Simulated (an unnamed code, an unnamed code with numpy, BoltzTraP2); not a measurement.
# AlGaP2: electron mobility, acoustic against temperature, fitted and tested on a withheld row

System: AlGaP2, 1 Al, 1 Ga and 2 P in the cell, space group P-4m2. Cell as run: a = 3.859, b = 3.859, c = 5.452 Å, angles 90.0, 90.0, 90.0°, 4 atoms. From the study “What limits the mobility in AlGaP2”.

Method: DFT PBEsol, scalar-relativistic, plane waves, PAW (unnamed code). Settings shared by all rows: cutoff 420 eV. The relaxation-time mobilities include in-scattering, computed again from the inputs after a first pass without it. The continuum model cannot tell whether a carrier traps itself on a few atoms, as holes do in many halides and oxides. Two models stand side by side: the polaron model dresses the carrier and counts polar modes alone, while the relaxation-time model keeps the bare mass and adds acoustic and impurity scattering, so their mobilities need not agree. Hellwarth's formula also reads low where kT is well under the phonon energy, by about 3kT/2ħω. These are closed-form models on parabolic, isotropic bands, good for trends.

Models at n = N_ionised = 1e16 cm^-3; no intervalley or optical deformation scattering.

Computed values, one withheld:

| temperature (K) | electron mobility, acoustic (cm²/Vs) |
| --- | --- |
| 100 | 22700 |
| 150 | 12400 |
| 200 | 8040 |
| 300 | 4380 |
| 400 | 2840 |
| 500 | ? |
| 700 | 1230 |

Q: Fit the rows given and predict the electron mobility, acoustic at temperature = 500 K.

**Law.** Phonon-limited mobilities often follow a power of the temperature over a limited range, a straight line of ln μ against ln T. Only rows from 200 K up are used. In symbols, ln μ = c0 + c1 ln T, with electron mobility, acoustic in cm²/Vs.

**Fit.** Least squares on 4 rows: the means are 5.88617 for ln T and 8.11085 for ln μ; the sums about the means are Sxx = 0.832076 and Sxy = -1.24716. So c1 = Sxy/Sxx = -1.4988 and c0 = 8.11085 − c1 × 5.88617 = 16.933.

| temperature (K) | ln T | ln μ | computed | fit | computed − fit |
| --- | --- | --- | --- | --- | --- |
| 200 | 5.2983 | 8.9922 | 8040 | 8037.8 | 2.2 |
| 300 | 5.7038 | 8.3848 | 4380 | 4377.1 | 2.9 |
| 400 | 5.9915 | 7.9516 | 2840 | 2843.9 | -3.9 |
| 700 | 6.5511 | 7.1148 | 1230 | 1229.3 | 0.7 |

The exponent is c1 = -1.5, so μ goes as T^-1.5 over this range. This recovers the T^(−3/2) law that the deformation-potential formula has built in.

**Prediction.** At temperature = 500 K, ln T = 6.2146, the fit gives ln μ = 7.6186, so the law predicts 2035.6 cm²/Vs. The computed value is 2030 cm²/Vs, 5.6 below the prediction (0.3 % of it). The row lies between fitted rows, so this is an interpolation.

Measured cost of this study's runs, whether or not they are used above (PBEsol, AlGaP2, 4 atoms), all on 2 threads of Intel Xeon Platinum 8581C at 2.30GHz (Emerald Rapids), shared host:

| program | run | k-mesh | cutoff | dense mesh | runs | wall time |
| --- | --- | --- | --- | --- | --- | --- |
| unnamed code | SCF | 6×6×4 | 420 eV | – | 2 | 1.6 to 4.1 s each |
| unnamed code | cell relaxation | 8×8×6 | 420 eV | – | 3 | 5.5 to 14 s each |
| unnamed code | SCF | 8×8×6 | 420 eV | – | 1 | 2.5 s |
| unnamed code | SCF, dense-mesh levels and bands, from a saved state | 8×8×6 | 420 eV | 16×16×12 | 1 | 13 s |
| unnamed code | SCF and states at listed k-points, from a saved state | 8×8×6 | 420 eV | – | 3 | 3.8 to 9.9 s each |
| BoltzTraP2 | BoltzTraP2 interpolation and integration | – | – | 16×16×12 | 1 | 4.2 s |
| unnamed code | relaxation of atoms and states at listed k-points | 6×6×4 | 420 eV | – | 6 | 2.1 to 9.6 s each |
| unnamed code | relaxation of atoms | 6×6×4 | 420 eV | – | 1 | 8.4 s |
| unnamed code | DFPT phonons | 8×8×6 | 420 eV | – | 1 | 95 s |

[Hosts, paths, dates, database ids (printed as entryN), source tags and the programs' standing remarks are cut or masked in the printed files.]
